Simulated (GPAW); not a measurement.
An input for GPAW 26.7.0 (YPO4 (I4_1/amd)):

```python
import json
import numpy as np
from gpaw.mpi import world
from gpaw import GPAW

calc = GPAW('gs.gpw').fixed_density(kpts={'size': (4, 4, 4), 'gamma': True},
    nbands=210,
    convergence={'bands': 180},
    txt='nscf.txt')
calc.write('full.gpw', mode='all')
res = {}
kpts = calc.get_ibz_k_points()
res['kpts'] = kpts
res['eigenvalues'] = [calc.get_eigenvalues(kpt=k) for k in range(len(kpts))]
res['n_electrons'] = calc.get_number_of_electrons()

if world.rank == 0:
    with open('result.json', 'w') as f:
        json.dump(res, f, default=lambda x: x.tolist())
```

The database entry behind the starting cell differs from later determinations by our own check (impure mineral, about 0.2 % long), so it need not match the best structure at ambient conditions.

```sh
mpirun -n 4 gpaw python run.py
```

The stored states that it reads are on a 4×4×4 mesh. The structure is tetragonal, space group I4_1/amd (No. 141). Conventional cell: a = 6.895 Å, b = 6.895 Å, c = 6.028 Å, α = 90.00°, β = 90.00°, γ = 90.00°. Y has 8 O at 2.31 to 2.38 Å nearest. Nearest to P lie 4 O at 1.54 Å. Nearest to O lie 1 P at 1.54 Å and 2 Y at 2.31 to 2.38 Å. Farther neighbours and most contacts between anions are not listed.

Q: Estimate wall time and host memory on 4 MPI ranks of Arm Neoverse V2, shared host.

It took 2.3 min; on shared hardware allow 70 s to 4.6 min. Peak host memory was 1.5 GiB.

[Paths, hosts, dates, memory and timing lines, banners, echoed tables and standing remarks are left out of the program output.]

[Logs are printed without paths, hosts, clocks, repeated set-up lines and the standing remarks that a program may print on its own settings, such as how far it seeks lower states.]

[Runs of the session that timed out or met a known fault of the program may be left out.]

[Hosts, paths, dates, database ids (printed as entryN), source tags and the programs' standing remarks are cut or masked in the printed files.]
